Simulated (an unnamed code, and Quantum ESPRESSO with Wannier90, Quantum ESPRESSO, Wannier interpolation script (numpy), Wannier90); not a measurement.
## RuN in the unnamed code and in Quantum ESPRESSO with Wannier90

The same cell of RuN goes through two programs. Which numbers are robust?

Method: PBE, plane waves, spinors with spin–orbit coupling; Wannier interpolation, in the unnamed code, and Quantum ESPRESSO with Wannier90.

## Step 1: The starting structure

The structure is cubic, space group F-43m (No. 216). The conventional cell has a = 4.564 Å, b = 4.564 Å, c = 4.564 Å, α = 90.00°, β = 90.00°, γ = 90.00°. Nearest to Ru lie 4 N at 1.98 Å. N has 4 Ru at 1.98 Å nearest. Farther neighbours and most contacts between anions are not listed.

The cell is taken from the Materials Project. The cell comes from a database of computed structures and need not be a phase that has been made.

## Step 2: Self-consistent run, the unnamed code

A spin Hall current needs spin–orbit coupling here, so the states are spinors from the start. The run fixes the density and the energy scale for the windows of the Wannier step. A path through the zone is solved too, as a test for the model.

The input, input.yaml:

```yaml
crystal:
  lattice:
    - [0.0, 2.282137, 2.282137]
    - [2.282137, 0.0, 2.282137]
    - [2.282137, 2.282137, 0.0]
  atoms:
    - { symbol: Ru, position: [0.0, 0.0, 0.0] }
    - { symbol: "N", position: [0.75, 0.75, 0.75] }
kpoints:
  mp_grid: { grid: [8, 8, 8] }
  band_path:
    path:
      - [0.0, 0.0, 0.0]
      - [-0.5, -0.5, 0.0]
      - [-0.375, -0.375, 0.25]
      - [-0.375, 0.0, 0.375]
      - [0.0, 0.0, 0.0]
      - [0.0, 0.0, 0.5]
    npoints: 15
scf:
  occupations: { method: fermi_dirac, width: 0.05 }
  n_extra_bands: 9
  max_iter: 120
hamiltonian:
  xc: pbe
magnetization:
  noncollinear: true
  spin_orbit: true
output:
  write_bands: true
  eigenvalues: true
checkpoint:
  write: ck
```

Started as:

```sh
$ dft run input.yaml --threads 2 --pin off --max-ram 6144MiB --backend cpu --events-out ev --progress --plain --runs-dir out
```

Numbers of over 12 decimals in the logs are rounded to 6 here.

The log of the run:

```text
scf.n_extra_bands = 9 over 21 filled bands (N_el = 21.0): the run solves 30 bands
Engine: dft, aarch64-unknown-linux-gnu
Pseudopotentials: kind: paw_fr
Pseudopotential: Ru, paw_fr, valence charge 16, recommended cutoff 420 eV (normal), Ru.paw#standard-fr
Pseudopotential: N, paw_fr, valence charge 5, recommended cutoff 420 eV (normal), N.paw#standard-fr
Functional definition: PBE
[...]
k-point 0: bands = [... 17 lower, 14.5623, 14.5623, 14.5623, 17.4643, 17.4643, 20.4940, 20.4940, 20.4940, ... 5 higher]
  k-point 1: bands = [... 17 lower, 14.4789, 14.4789, 14.5325, 18.0690, 18.0690, 20.0916, 20.0916, 20.3780, ... 5 higher]
  k-point 2: bands = [... 17 lower, 14.4402, 14.4402, 14.5567, 17.9927, 17.9927, 19.9535, 20.0875, 20.0928, ... 5 higher]
  k-point 28: bands = [... 17 lower, 13.5353, 14.3060, 14.5347, 15.8322, 15.8613, 17.0197, 17.1030, 18.5087, ... 5 higher]
[key lines of the parts left out:]
SCF converged after 7 iterations
Magnetization: |M| = 0.0000 μB,  M = (+0.0000, +0.0000, +0.0000) μB
Free energy (F): -6263.742299 eV
Fermi energy:    16.183003 eV
```

The job ended after 5.1 s (2 threads of Arm Neoverse V2, shared host; peak memory 0.32 GiB).

Numbers from this step:

```
Fermi energy : 16.18 eV
```

The run, held to time reversal, converged; its Fermi energy lies at 16.18 eV on this program's zero.

## Step 3: The Wannier set

The dense sums are done on a tight-binding model made from this coarse mesh. The frozen window covers the Fermi energy, where the model has to be best; the outer window reaches high to give the trial orbitals states to project on.

Trial orbitals: Ru 5s, Ru 4d, N 2s and N 2p (20 spinor functions). The windows are counted from the Fermi energy of the run before: outer to 14.9 eV above it, frozen to 3.0 eV.

input.yaml, the sections that differ from step 2:

```yaml
kpoints:
  mp_grid: { grid: [8, 8, 8] }
checkpoint:
  read: ck
output:
  wannier:
    kmesh: [5, 5, 5]
    projections:
      - { species: Ru, l: s, shell: 5 }
      - { species: Ru, l: d, shell: 4 }
      - { species: "N", l: s, shell: 2 }
      - { species: "N", l: p, shell: 2 }
    seedname: w
    disentanglement: { window: [-0.67, 31.14], frozen_window: [-0.67, 19.18] }
# crystal, scf, hamiltonian, magnetization: as in step 2
```

The log of the run:

```text
[...]
Crystal: 2 atoms, lattice volume = 23.771 Å³
Basis set: ecut = 420 eV, 459 PW (Γ)
Bands: 30, of which v1, the nominal top of the filled ones, is band 21 counted from 1 (20 counted from 0)
Symmetry: 24 space group operations + 24 with time reversal
[...]
k-points: 29 of 512 (time reversal used)
Projection manifold: j_resolved (fully-relativistic pseudo-atomic orbitals)
[...]
k-point 0: bands = [... 17 lower, 14.5623, 14.5623, 14.5623, 17.4643, 17.4643, 20.4940, 20.4940, 20.4940, ... 5 higher]
  k-point 1: bands = [... 17 lower, 14.4789, 14.4789, 14.5325, 18.0690, 18.0690, 20.0916, 20.0916, 20.3780, ... 5 higher]
  k-point 2: bands = [... 17 lower, 14.4402, 14.4402, 14.5567, 17.9927, 17.9927, 19.9536, 20.0875, 20.0928, ... 5 higher]
  k-point 28: bands = [... 17 lower, 13.5353, 14.3059, 14.5346, 15.8322, 15.8613, 17.0196, 17.1029, 18.5087, ... 5 higher]
[key lines of the parts left out:]
SCF converged after 3 iterations
Magnetization: |M| = 0.0000 μB,  M = (+0.0000, +0.0000, +0.0000) μB
Free energy (F): -6263.742299 eV
Fermi energy:    16.182993 eV
```

It took 5.2 s on 2 threads; peak memory 0.39 GiB.

The run wrote the overlaps, projections and energies for the next step.

## Step 4: Sums over the zone

The spin Berry curvature peaks sharply where spin–orbit coupling splits states near the Fermi energy, so the sum is repeated on finer meshes, and a temperature smooths the occupation step.

A script picks the subspace from the projections, lowers the spread by a short descent, and takes spin and orbital operators from the orthonormalised projections. Pairs of states closer than 0.02 eV are damped in the spin and orbital sums (the key broadening serves the optics alone). Meshes are rounded to multiples of the Wannier mesh, and the results are averaged over the point group, which imposes its zeros and equalities. The tops of the windows are set anew from the energies on the Wannier mesh. 

The input, berry.in:

```
seed = w
model = projections
fermi_energy = 16.18300
temperature = 100
threads = 2
electrons = 13
meshes = 35 35 35  80 80 80  120 120 120
reduce_mesh = true
outer_window = -0.67 30.41
frozen_window = -0.67 19.18
subspace_iterations = 15
spread_steps = 150
start = atomic
broadening = 0.1
plane = -0.5 -0.0 -0.5  1 0 0  0 0 1
plane_points = 61
node_window = 0.2
node_mesh = 14
bands_file = bands.tsv
path = 0 0 0  -0.5 -0.5 0  -0.375 -0.375 0.25  -0.375 0 0.375  0 0 0  0 0 0.5
check_window = 1.5
```

Started as:

```sh
$ python berry.py berry.in
```

The log of the run:

```text
Wannier interpolation of Berry-phase quantities

 bands 34, functions 20, k-points 125 (5 5 5), neighbours 8
 states in the outer window: 20 to 25; frozen: 12 to 18
 subspace: Omega_I = 17.7606 A^2 after 15 iterations; least singular value of the projections 2.68e-01; spread descent 19 steps; share on the trial orbitals 0.9903
 total spread 22.3244 A^2
   n      centre (A)                     spread (A^2)
   1    0.0000    0.0000    0.0000     3.3006
   2    0.0000    0.0000    0.0000     3.3006
   3    0.0000    0.0000    0.0000     0.8786
   4    0.0000    0.0000    0.0000     0.8786
   5    0.0000    0.0000    0.0000     0.9325
   6    0.0000    0.0000    0.0000     0.9325
[...]
sums are averaged over 48 operations of the point group (24 with time reversal)
 Fermi level of the model for 13 electrons at 100 K: 16.1618 eV (-21 meV from the typed one)

 bands on the path within 1.5 eV of the Fermi level: miss against the run's own, r.m.s. 8.1 meV, largest 20 meV (635 levels)
 model ready after 6 s

 anomalous Hall conductivity at the Fermi level (S/cm)
   mesh            T = 0: yz          zx          xy    |  T: yz          zx          xy       seconds   points summed
   35   35   35          0.0         0.0         0.0  |         0.0         0.0         0.0      15.4     42875
   80   80   80          0.0         0.0         0.0  |         0.0         0.0         0.0       6.7     18125
  120  120  120          0.0         0.0         0.0  |         0.0         0.0         0.0      18.2     51625
 mesh 35 35 35: spin Hall z:xy x:yz y:zx     -29.8     -29.8     -29.8; orbital    1929.7    1929.7    1929.7; Nernst   0.000   0.000   0.000
 mesh 80 80 80: spin Hall z:xy x:yz y:zx     -42.3     -42.3     -42.3; orbital    1931.5    1931.5    1931.5; Nernst   0.000   0.000   0.000
 mesh 120 120 120: spin Hall z:xy x:yz y:zx     -32.1     -32.1     -32.1; orbital    1930.6    1930.6    1930.6; Nernst   0.000   0.000   0.000
 largest part removed by the averaging on the shifted mesh 35 35 35 (noise of model and mesh): ahc 86, shc 47, ohc 6

 at the Fermi level, T = 100 K: states below 13.000, density of states 1.250 /eV a cell
[...]
plasma energies xx yy zz (eV):    5.707    5.707    5.707
[...]
spin Hall conductivity ((hbar/e) S/cm); rows current, columns field
   x         0.0        0.0        0.0
             0.0        0.0      -32.1
             0.0       32.1        0.0
   y         0.0        0.0       32.1
             0.0        0.0        0.0
           -32.1        0.0        0.0
   z         0.0      -32.1        0.0
            32.1        0.0        0.0
             0.0        0.0        0.0
 orbital (atom-centred) Hall conductivity ((hbar/e) S/cm); rows current, columns field
   x         0.0        0.0        0.0
             0.0        0.0     1930.6
             0.0    -1930.6        0.0
   y         0.0        0.0    -1930.6
             0.0        0.0        0.0
          1930.6        0.0        0.0
   z         0.0     1930.6        0.0
         -1930.6        0.0        0.0
             0.0        0.0        0.0
[...]
curvature map on 61 x 61 points: largest |Omega| x y z (A^2)        9.3        0.3        9.3

 touching points of neighbouring bands within 0.2 eV: 29 found (4 s; the search isn't exhaustive)
    k (fractional)              lower band  E-EF (eV)  Chern number
  -0.1311  -0.1311   0.2967       13      -0.066 line or unresolved
   0.4345   0.4345   0.2851       13      -0.106 line or unresolved
  -0.3867   0.0002   0.0000       13       0.059 line or unresolved
   0.0002  -0.3867   0.0000       13       0.059 line or unresolved
   0.1567   0.1567  -0.2808       13      -0.126 line or unresolved
  -0.1102  -0.4210   0.0000       13      -0.031 line or unresolved
  -0.4210  -0.1102   0.0000       13      -0.031 line or unresolved
   0.1573   0.4378   0.0000       13      -0.127 line or unresolved
   0.4378   0.1573   0.0000       13      -0.127 line or unresolved
   0.0799   0.0799  -0.3322       13       0.005 line or unresolved
  -0.1708   0.2473  -0.4181       13      -0.141 line or unresolved
   0.2473  -0.1708  -0.4181       13      -0.141 line or unresolved
  -0.4231   0.2427  -0.1805       13      -0.164 line or unresolved
   0.2427  -0.4231  -0.1805       13      -0.164 line or unresolved
  -0.4232  -0.1804   0.2428       13      -0.165 line or unresolved
  -0.1804  -0.4232   0.2428       13      -0.165 line or unresolved
  -0.2473   0.3345  -0.4181       13      -0.141 line or unresolved
   0.3345  -0.2473  -0.4181       13      -0.141 line or unresolved
  -0.4231  -0.2427   0.3342       13      -0.164 line or unresolved
  -0.2427  -0.4231   0.3342       13      -0.164 line or unresolved
   0.3339  -0.4232  -0.2428       13      -0.165 line or unresolved
  -0.4232   0.3339  -0.2428       13      -0.165 line or unresolved
  -0.3492  -0.3492   0.3359       13       0.196 line or unresolved
  -0.3345   0.2473   0.4181       13      -0.141 line or unresolved
   0.2473  -0.3345   0.4181       13      -0.141 line or unresolved
   0.2427   0.4231  -0.3342       13      -0.164 line or unresolved
   0.4231   0.2427  -0.3342       13      -0.164 line or unresolved
  -0.3339   0.4232   0.2428       13      -0.165 line or unresolved
   0.4232  -0.3339   0.2428       13      -0.165 line or unresolved

 done after 52 s
```

Wall time 53 s (2 threads); peak memory 0.25 GiB.

Counting electrons on the dense mesh moves the Fermi energy by -21 meV from the typed one; the mesh and smearing of the self-consistent run and the miss of the model all enter. All sums of the script use the moved value.

The model follows the run's bands within 1.5 eV of the Fermi energy to 8.1 meV r.m.s. and 20 meV at worst, inside the 50 and 400 meV that were set as limits.

On the meshes from coarse to fine the spin Hall component z:xy at 100 K reads -30, -42 and -32 (hbar/e) S/cm. The last step changes it by about 32 %, so the sum is not converged.

T = 100 K, mesh [120, 120, 120]. Spin Hall conductivity, z:xy = x:yz = y:zx against shift of the Fermi energy, zero at the neutral filling:

| shift of the Fermi energy (eV) | spin Hall conductivity, z:xy = x:yz = y:zx ((hbar/e) S/cm) |
| --- | --- |
| -1.50 | -796 |
| -1.35 | -897 |
| -1.20 | -609 |
| -1.05 | -65.9 |
| -0.95 | -95.8 |
| -0.80 | -82.8 |
| -0.65 | -36.6 |
| -0.50 | 17.8 |
| -0.35 | 360 |
| -0.20 | 210 |
| -0.05 | 14.8 |
| 0.00 | -32.1 |
| 0.05 | -71.9 |
| 0.20 | -185 |
| 0.35 | -183 |
| 0.50 | -174 |
| 0.65 | -58.7 |
| 0.80 | 92.7 |
| 0.95 | 332 |
| 1.05 | 421 |
| 1.20 | 564 |
| 1.35 | 702 |
| 1.50 | 699 |

## Step 5: The state with spin–orbit coupling, Quantum ESPRESSO

The second program starts from the same cell.

The input, scf.in:

```
&control
  calculation = 'scf', prefix = 'w', outdir = './tmp', pseudo_dir = './pseudo'
/
&system
  ibrav = 0, nat = 2, ntyp = 2
  ecutwfc = 71
  occupations = 'smearing', smearing = 'fd', degauss = 0.003675
  nbnd = 31
  noncolin = .true., lspinorb = .true.
/
&electrons
  conv_thr = 1e-09, mixing_beta = 0.4, mixing_mode = 'plain', electron_maxstep = 100
/
CELL_PARAMETERS angstrom
 0.00000000 2.28213700 2.28213700
 2.28213700 0.00000000 2.28213700
 2.28213700 2.28213700 0.00000000
ATOMIC_SPECIES
 Ru 1.0 Ru.upf
 N 1.0 N.upf
ATOMIC_POSITIONS crystal
 Ru 0.00000000 0.00000000 0.00000000
 N 0.75000000 0.75000000 0.75000000
K_POINTS automatic
 8 8 8 0 0 0
```

Started as:

```sh
$ OMP_NUM_THREADS=1 mpirun -n 2 pw.x -nk 2 -in scf.in > scf.out
```

The log of the run:

```text
[excerpt: banner, timings and solver notes left out]
Program PWSCF v.7.5 starts
     bravais-lattice index     =            0
     lattice parameter (alat)  =       6.0990  a.u.
     unit-cell volume          =     160.4175 (a.u.)^3
     number of atoms/cell      =            2
     number of atomic types    =            2
     number of electrons       =        21.00
     number of Kohn-Sham states=           31
[...]
Called by electrons:
     Called by c_bands:
     Called by *egterg:
     Called by h_psi:
     General routines
     Parallel routines
=------------------------------------------------------------------------------=
   JOB DONE.
=------------------------------------------------------------------------------=
=------------------------------------------------------------------------------=
   JOB DONE.
=------------------------------------------------------------------------------=
[key lines of the parts left out:]
!    total energy              =    -222.86138163 Ry
the Fermi energy is    16.2985 ev
convergence has been achieved in   9 iterations
```

Read from the output:

```
Fermi energy : 16.30 eV
```

The run, held to time reversal, converged; its Fermi energy lies at 16.30 eV on this program's zero.

## Step 6: States on the Wannier mesh

This interface needs every point of a uniform mesh, without symmetry, and many empty states for the outer window.

The input, nscf.in:

```
&control
  calculation = 'nscf', prefix = 'w', outdir = './tmp', pseudo_dir = './pseudo', verbosity = 'low'
/
&system
  ibrav = 0, nat = 2, ntyp = 2
  ecutwfc = 71
  occupations = 'smearing', smearing = 'fd', degauss = 0.003675
  nbnd = 40
  noncolin = .true., lspinorb = .true.
  nosym = .true., noinv = .true.
/
&electrons
  conv_thr = 1e-09, mixing_beta = 0.4, mixing_mode = 'plain', electron_maxstep = 100, diago_full_acc = .true.
/
CELL_PARAMETERS angstrom
 0.00000000 2.28213700 2.28213700
 2.28213700 0.00000000 2.28213700
 2.28213700 2.28213700 0.00000000
ATOMIC_SPECIES
 Ru 1.0 Ru.upf
 N 1.0 N.upf
ATOMIC_POSITIONS crystal
 Ru 0.00000000 0.00000000 0.00000000
 N 0.75000000 0.75000000 0.75000000
K_POINTS crystal
125
 0.0000000000 0.0000000000 0.0000000000 0.00800000
 0.0000000000 0.0000000000 0.2000000000 0.00800000
 0.0000000000 0.0000000000 0.4000000000 0.00800000
 ... (the rest of the uniform mesh)
```

Started as:

```sh
$ OMP_NUM_THREADS=1 mpirun -n 2 pw.x -nk 2 -in nscf.in > nscf.out
```

The log of the run:

```text
[excerpt: banner, timings and solver notes left out]
[banner, memory and clock lines left out]
     bravais-lattice index     =            0
     lattice parameter (alat)  =       6.0990  a.u.
     unit-cell volume          =     160.4175 (a.u.)^3
     number of atoms/cell      =            2
     number of atomic types    =            2
     number of electrons       =        21.00
     number of Kohn-Sham states=           40
     kinetic-energy cutoff     =      71.0000  Ry
     charge density cutoff     =     284.0000  Ry
[...]
Dense  grid:    12939 G-vectors     FFT dimensions: (  36,  36,  36)
     The potential is recalculated from file :
     ./tmp/w.save/charge-density
     Starting wfcs are   28 randomized atomic wfcs +   12 random wfcs
     Band Structure Calculation
     End of band structure calculation
     Number of k-points >= 100: set verbosity='high' to print the bands.
     the Fermi energy is    16.2723 ev
     (compare with:    16.2985 eV, computed in scf)
     XML data file, pseudopotentials, collected wavefunctions
```

## Step 7: Overlaps, projections and spin matrices

Overlaps between neighbouring points give spreads and the position operator; the spin matrices serve the spin current.

The input, pw2wan.in:

```
&inputpp
  outdir = './tmp', prefix = 'w', seedname = 'w'
  write_mmn = .true., write_amn = .true., write_spn = .true., spn_formatted = .true.
/
```

Started as:

```sh
$ OMP_NUM_THREADS=1 mpirun -n 2 pw2wannier90.x -in pw2wan.in > pw2wannier90.out
```

The log of the run:

```text
[excerpt: banner, timings and solver notes left out]
[banner, memory and clock lines left out]
     Reading nscf_save data
     ./tmp/w.save/
     IMPORTANT: XC functional enforced from input :
     Exchange-correlation= PBE
                           (   1   4   3   4   0   0   0)
     Any further DFT definition will be discarded
     Please, verify this is what you really want
     Reading collected, re-writing distributed wavefunctions
      Spin CASE ( non-collinear )
  Wannier mode is: standalone
  -----------------
  *** Reading nnkp
  -----------------
[...]
0.000000    0.000000    0.000000  2  1  1    1.000000
[... cut ...]
  *** Compute  A projections
  Number of local k points =      125
  AMN calculated
  ---------------
  *** Compute  M
  ---------------
  Number of local k points =      125
  MMN calculated
  ------------------
  *** Compute  Spin
  ------------------
  Number of local k points =      125
  SPIN calculated
  *** Orbital terms are not computed
  *** SHC terms are not computed
  ----------------
  *** Write bands
  ----------------
  *** Plot info is not printed
  *** Parity info is not printed
  ------------
  *** Stop pp
  ------------
     Internal routines:
     Internal routines:
```

(Part 1 of 2 ends here.)

[Logs and program files are shortened in this print: banners, set-up blocks, solver, clock and traceback lines can be left out without a mark of their own.]

[Logs are printed without paths, hosts, clocks, repeated set-up lines and the standing remarks that a program may print on its own settings, such as how far it seeks lower states.]

[Hosts, paths, dates, database ids (printed as entryN), source tags and the programs' standing remarks are cut or masked in the printed files.]

[Where a cell is said to come from a database of computed structures, the database is the Materials Project.]

[Lattice constants of own cells that a recipe calls measured were typed without a cited source.]
